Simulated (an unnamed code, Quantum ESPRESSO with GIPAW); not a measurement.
# Working through the 81Br shielding tensor of CdBr2

A GIPAW calculation (PBEsol, plane-wave PAW, Quantum ESPRESSO with GIPAW in a patched development version; no macroscopic shape term) gives this shielding tensor, in ppm and Cartesian axes, for one Br site of CdBr2 (atom 3; bound to Cd3; site symmetry 3m):

```
   1880.35        0.00        0.00
      0.00     1880.35        0.00
      0.00        0.00     1773.75
```

The cell is the P6_3mc form of a database entry, atoms relaxed, static and at 0 K.

**Task.** Find the isotropic shielding, the principal values, span and skew, and the reduced anisotropy and asymmetry.

1. The isotropic value is a third of the trace: (1880.35 + 1880.35 + 1773.75) / 3 = 1844.8 ppm.

2. Line positions depend to first order on the symmetric part alone, (σ + σᵀ)/2, which here differs from the tensor by rounding at most. Less the isotropic value it is

```
     35.53        0.00        0.00
      0.00       35.53        0.00
      0.00        0.00      -71.07
```

3. For this traceless matrix D, let p = tr(D²)/6 = 1263 and q = det(D)/2 = -44865. With φ = arccos(q / p^(3/2)) / 3 = 60.00°, the eigenvalues are 2√p cos(φ + 120°·m): 35.5, 35.5 and -71.1. So σ11 = 1773.8, σ22 = 1880.3 and σ33 = 1880.3 ppm.

4. Span Ω = σ33 − σ11 = 106.6 ppm. Skew κ = 3(σ_iso − σ22)/Ω = -1.00.

5. In the Haeberlen order, zz is the value farthest from σ_iso (1773.8), yy the nearest (1880.3). The reduced anisotropy is σ_zz − σ_iso = -71.1 ppm and η = (σ_yy − σ_xx)/(σ_zz − σ_iso) = 0.00. η = 0 and κ = ±1 follow from the axis through the site.

6. From the shielding alone, a static powder pattern of a rigid site is 106.6 ppm wide, with its peak 0.0 ppm from the most shielded edge; the quadrupolar coupling of this nucleus reshapes it and can swamp it.

Measured cost of this study's runs, whether or not they are used above (PBEsol, CdBr2, 6 atoms, k-mesh 8×8×3, cutoff 65 Ry), all on 4 MPI ranks of Intel Xeon Platinum 8488C (Sapphire Rapids), shared host:

| program | run | wall time |
| --- | --- | --- |
| Quantum ESPRESSO's pw.x | SCF | 64 s |
| Quantum ESPRESSO's gipaw.x | NMR shieldings | 25 min |

Each time is that of one step. Some steps read the files of earlier runs, which need not all be listed here.

[Banner, clock, file and message-heading lines were taken out of the pw.x and gipaw.x logs.]

[Logs are printed without paths, hosts, clocks, repeated set-up lines and the standing remarks that a program may print on its own settings, such as how far it seeks lower states.]

[Hosts, paths, dates, database ids (printed as entryN), source tags and the programs' standing remarks are cut or masked in the printed files.]

[This study's Quantum ESPRESSO runs used a patched development version (8.0dev).]
